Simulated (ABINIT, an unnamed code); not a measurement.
# A GW chain in ABINIT: Li2HN (R3m), part 3 of 3

Aim: the G0W0 gap of Li2HN (R3m) on PBEsol, step by step.

ABINIT 10.8.3.22 (patched build); PBEsol and many-body steps on it, plane waves. Known limits of the many-body steps: not at the basis limit; coarse k mesh.

So far. Step 3 (Bands along the symmetry lines): The gap is 2.408 eV, as in the run before at this level. Step 4 (Empty states on the mesh, 4×4×4 mesh, 33 bands): On this mesh the gap is 2.408 eV.

## (5) Screening, 4×4×4 mesh, 29 bands, screening to 98 eV

The RPA dielectric matrix is built and inverted for each q.

This step: RPA screening on PBEsol, plane waves, norm-conserving pseudopotentials.

run.abi reads:

```
acell 3*1.0 Angstrom
rprim 
  1.801550854310 1.040125870694 3.032341226900
  -1.801550854310 1.040125870694 3.032341226900
  0.000000000000 -2.080251741389 3.032341226900
ntypat 3
znucl 3 1 7
natom 4
typat 1 1 2 3
xred 
  0.282210000000 0.282210000000 0.282210000000
  0.747246000000 0.747246000000 0.747246000000
  0.088517000000 0.088517000000 0.088517000000
  0.975026000000 0.975026000000 0.975026000000
pp_dirpath "pseudos"
pseudos "Li.upf, H.upf, N.upf"
ecut 36
ngkpt 4 4 4
nshiftk 1
shiftk 0 0 0
kptopt 1
chksymbreak 0
istwfk *1
occopt 1
irdwfk 1
optdriver 3
nband 29
ecuteps 3.6
inclvkb 2
awtr 1
symchi 1
indata_prefix "in"
outdata_prefix "out"
tmpdata_prefix "tmp"
```

Command:

```console
$ abinit run.abi > log
```

Numbers of over 12 decimals in the logs are rounded to 6 here.

What it wrote:

```text
.Version 10.8.3.22 of ABINIT. v10.8.2 released Aug 2026.

 Symmetries : space group R3 m (#160); Bravais hR (rhombohedral)
[... echo of the input left out ...]
== DATASET  1 ==================================================================
-   mpi_nproc: 1, omp_nthreads: -1 (-1 if OMP is not activated)

--- !DatasetInfo
iteration_state: {dtset: 1, }
dimensions: {natom: 4, nkpt: 13, mband: 29, nsppol: 1, nspinor: 1, nspden: 1, mpw: 2393, }
cutoff_energies: {ecut:  36.0, pawecutdg:  -1.0, }
electrons: {nelect:   1.20000000E+01, charge:   0.00000000E+00, occopt:   1.00000000E+00, tsmear:   1.00000000E-02, }

 SCREENING: Calculation of the susceptibility and dielectric matrices

 Based on a program developped by R.W. Godby, V. Olevano, G. Onida, and L. Reining.
 Incorporated in ABINIT by V. Olevano, G.-M. Rignanese, and M. Torrent.
.Using double precision arithmetic ; gwpc =  8

[... cell and pseudopotentials left out ...]
--------------------------------------------------------------------------------

 ==== K-mesh for the wavefunctions ====
 Number of points in the irreducible wedge :    13
[... list of points left out ...]
 Together with  6 symmetry operations and time-reversal symmetry
 yields    64 points in the full Brillouin Zone.

 ==== Q-mesh for the screening function ====
 Number of points in the irreducible wedge :    13
[... list of points left out ...]
 Together with  6 symmetry operations and time-reversal symmetry
 yields    64 points in the full Brillouin Zone.

 setmesh: FFT mesh size selected  =    25x   25x   25
          total number of points  =        15625

 vcoul_init : cutoff-mode = AUXILIARY_FUNCTION
 q-points for optical limit:   1
     1)      0.000010    0.000020    0.000030

- screening: taking advantage of time-reversal symmetry
- Maximum band index for partially occupied states nbvw = 6
- Remaining bands to be divided among processors   nbcw = 23
- Number of bands treated by each node ~23

 Number of electrons calculated from density =   12.0000; Expected =   12.0000
 average of density, n =  0.052158
 r_s =    1.6603
 omega_plasma =   22.0301 [eV]

 calculating chi0 at frequencies [eV] :
  1    0.000000E+00    0.000000E+00
  2    0.000000E+00    2.203013E+01

--------------------------------------------------------------------------------
  q-point number  1        q = ( 0.000000, 0.000000, 0.000000) [r.l.u.]
--------------------------------------------------------------------------------
[... chi0 elements left out ...]
 For q-point:  0.000010 0.000020 0.000030
  dielectric constant =   3.6441
  dielectric constant without local fields =   4.1439

  Average fulfillment of the sum rule on Im[epsilon] for q-point    1 :     41.26  [%]
[... wings left out ...]
  q-point number  2        q = ( 0.250000, 0.000000, 0.000000) [r.l.u.]
--------------------------------------------------------------------------------
[... chi0 elements left out ...]
  Average fulfillment of the sum rule on Im[epsilon] for q-point    2 :     61.60  [%]

 [... 11 further q-points ...]
```

This step gave:

```
ε∞ with local fields, on this mesh, along the program's q direction : 3.644
the same without local fields                                       : 4.144
plasma frequency                                                    : 22.03 eV
plane waves in the screening matrix                                 : 65
```

Local fields lower ε∞ by 12 %. On a Γ-centred mesh this coarse the value itself is usually too large, while a short band sum pulls it down.

## (6) Self-energy, 4×4×4 mesh, 29 bands, screening to 98 eV

The self-energy is evaluated for the states that the input lists, and the levels follow from it, in one-shot runs by the linearised quasiparticle equation.

This step: G0W0 on PBEsol, plane waves, norm-conserving pseudopotentials.

run.abi, as its differences from that of step 5:

```diff
@@ -25,8 +25,15 @@
 irdwfk 1
-optdriver 3
+optdriver 4
 nband 29
+gwcalctyp 0
+ecutsigx 36
+symsigma 1
+nkptgw 1
+kptgw 
+  0.0000000000 0.0000000000 0.0000000000
+bdgw 
+  5 8
 ecuteps 3.6
-inclvkb 2
-awtr 1
-symchi 1
+irdscr 1
+ppmodel 1
 indata_prefix "in"
```

Command:

```console
$ abinit run.abi > log
```

What it wrote:

```text
.Version 10.8.3.22 of ABINIT. v10.8.2 released Aug 2026.

 Symmetries : space group R3 m (#160); Bravais hR (rhombohedral)
[... echo of the input left out ...]
== DATASET  1 ==================================================================
-   mpi_nproc: 1, omp_nthreads: -1 (-1 if OMP is not activated)

--- !DatasetInfo
iteration_state: {dtset: 1, }
dimensions: {natom: 4, nkpt: 13, mband: 29, nsppol: 1, nspinor: 1, nspden: 1, mpw: 2393, }
cutoff_energies: {ecut:  36.0, pawecutdg:  -1.0, }
electrons: {nelect:   1.20000000E+01, charge:   0.00000000E+00, occopt:   1.00000000E+00, tsmear:   1.00000000E-02, }

 SIGMA: Calculation of the GW corrections

 Based on a program developped by R.W. Godby, V. Olevano, G. Onida, and L. Reining.
 Incorporated in ABINIT by V. Olevano, G.-M. Rignanese, and M. Torrent.
.Using double precision arithmetic ; gwpc =  8

[... cell and pseudopotentials left out ...]
--------------------------------------------------------------------------------

 ==== K-mesh for the wavefunctions ====
 Number of points in the irreducible wedge :    13
[... list of points left out ...]
 Together with  6 symmetry operations and time-reversal symmetry
 yields    64 points in the full Brillouin Zone.

 ==== Q-mesh for screening function ====
 Number of points in the irreducible wedge :    13
[... list of points left out ...]
 Together with  6 symmetry operations and time-reversal symmetry
 yields    64 points in the full Brillouin Zone.

 vcoul_init : cutoff-mode = AUXILIARY_FUNCTION
 q-points for optical limit:   1
     1)      0.000010    0.000020    0.000030
 setmesh: FFT mesh size selected  =    40x   40x   40
          total number of points  =        64000

 Number of electrons calculated from density =   12.0000; Expected =   12.0000
 average of density, n =  0.052158
 r_s =    1.6603
 omega_plasma =   22.0301 [eV]

 === KS Band Gaps ===
  >>>> For spin  1
   Minimum direct gap =   2.4084 [eV], located at k-point      :   0.0000  0.0000  0.0000
   Fundamental gap    =   2.4084 [eV], Top of valence bands at :   0.0000  0.0000  0.0000
                                       Bottom of conduction at :   0.0000  0.0000  0.0000
 SIGMA fundamental parameters:
 PLASMON POLE MODEL  1
 number of plane-waves for SigmaX                 2373
 number of plane-waves for SigmaC and W             65
 number of plane-waves for wavefunctions          2373
 number of bands                                    29
 number of independent spin polarizations            1
 number of spinorial components                      1
 number of k-points in IBZ                          13
 number of q-points in IBZ                          13
 number of symmetry operations                       6
 number of k-points in BZ                           64
 number of q-points in BZ                           64
 number of frequencies for dSigma/dE                 9
 frequency step for dSigma/dE [eV]                0.25
 number of omega for Sigma on real axis              0
 max omega for Sigma on real axis  [eV]           0.00
 zcut for avoiding poles [eV]                     0.10

 EPSILON^-1 parameters (SCR file):
 dimension of the eps^-1 matrix on file             65
 dimension of the eps^-1 matrix used                65
 number of plane-waves for wavefunctions          2373
 number of bands                                    29
 number of q-points in IBZ                          13
 number of frequencies                               2
 number of real frequencies                          1
 number of imag frequencies                          1

 matrix elements of self-energy operator (all in [eV])

 Perturbative Calculation

--- !SelfEnergy_ee
iteration_state: {dtset: 1, }
kpoint     : [   0.000,    0.000,    0.000, ]
spin       : 1
KS_gap     :    2.408
QP_gap     :    3.880
Delta_QP_KS:    1.472
data: !SigmaeeData |
     Band     E0 <VxcDFT>   SigX SigC(E0)      Z dSigC/dE  Sig(E)    E-E0       E
        5   1.344 -15.942 -19.982   3.460   0.774  -0.292 -16.391  -0.449   0.895
        6   1.344 -15.942 -19.982   3.460   0.774  -0.292 -16.391  -0.449   0.895
        7   3.753 -10.253  -5.816  -3.190   0.820  -0.219  -9.230   1.023   4.775
        8   8.129  -9.332  -4.079  -3.574   0.825  -0.213  -7.947   1.384   9.513

== END DATASET(S) ==============================================================
================================================================================

 -outvars: echo values of variables after computation  --------
           etotal      0.0000000000E+00
            nband          29
             nkpt          13
          spgroup         160
 [... the other variables as echoed above ...]

 Calculation completed.
```

Numbers from this step:

```yaml
g0w0_gap_on_the_points_computed: 3.880 eV
starting_gap_on_the_mesh: 2.408 eV
k_of_the_valence_top: 0, 0, 0
k_of_the_conduction_bottom: 0, 0, 0
z_at_the_valence_top: 0.774
z_at_the_conduction_bottom: 0.82
least_direct_g0w0_gap_on_the_computed_points: 3.880 eV
```

The gap on the mesh goes from 2.41 eV to 3.88 eV, a correction of +1.47 eV.

Limits: finite bands, cutoff and mesh; coarse k mesh. v1 is the top filled band, c1 the lowest empty one. Levels before and after the correction, in eV, zero at the valence-band top of each column:

```csv
,conduction bottom,valence top
Kohn-Sham,2.41,0.00
G0W0,3.88,0.00
```

```csv
,level,energy (eV)
Kohn-Sham,Γ v2-v1,0.000
Kohn-Sham,Γ c1,2.408
Kohn-Sham,Γ c2,6.784
G0W0,Γ v2-v1,0.000
G0W0,Γ c1,3.880
G0W0,Γ c2,8.618
```

## (8) Results

```json
{"PBEsol gap": "2.41 eV, direct", "G0W0 gap on the mesh": "3.88 eV", "GW settings": "4×4×4 mesh, 29 bands, screening to 98 eV, Godby-Needs plasmon pole", "known limits": "not at the basis limit; coarse k mesh"}
```

In words: G0W0 moves the gap on the mesh from 2.41 eV to 3.88 eV (+1.47 eV), with Z of 0.77 and 0.82 at the edges. Local fields lower the RPA ε∞ on this mesh from 4.14 to 3.64; a Γ-centred mesh this coarse tends to raise both, most where the direct gap is narrow, while a short band sum lowers them. Only 1 of the mesh's irreducible points was corrected, so a valley elsewhere could overtake. The dearest step here is «ground state». Bands and cutoff are finite, so the gap is not at the basis limit. The miss can reach some tenths of an eV and take either sign; the mesh is an error of its own. In the G0W0 run levels were corrected at 1 k point alone, so a gap called «on the mesh» is the least over those, and an edge elsewhere would be missed. The 4×4×4 mesh is coarse for this cell, which bears on the long-range parts of exchange and screening.

[Paths, hosts, dates, memory and timing lines, banners, echoed tables and standing remarks are left out of the program output.]

[Logs are printed without paths, hosts, clocks, repeated set-up lines and the standing remarks that a program may print on its own settings, such as how far it seeks lower states.]

[Runs of the session that timed out or met a known fault of the program may be left out.]

[Hosts, paths, dates, database ids (printed as entryN), source tags and the programs' standing remarks are cut or masked in the printed files.]

[G0W0 gaps are taken among the corrected bands and points alone; a level outside them can change the order at an edge.]

[Where the unnamed code stands beside ABINIT at settings called matched, ABINIT's density can come from a denser mesh and the files from another edition; pairs whose starting gaps differed by over 0.03 eV were left out, so agreement reads better than it is.]
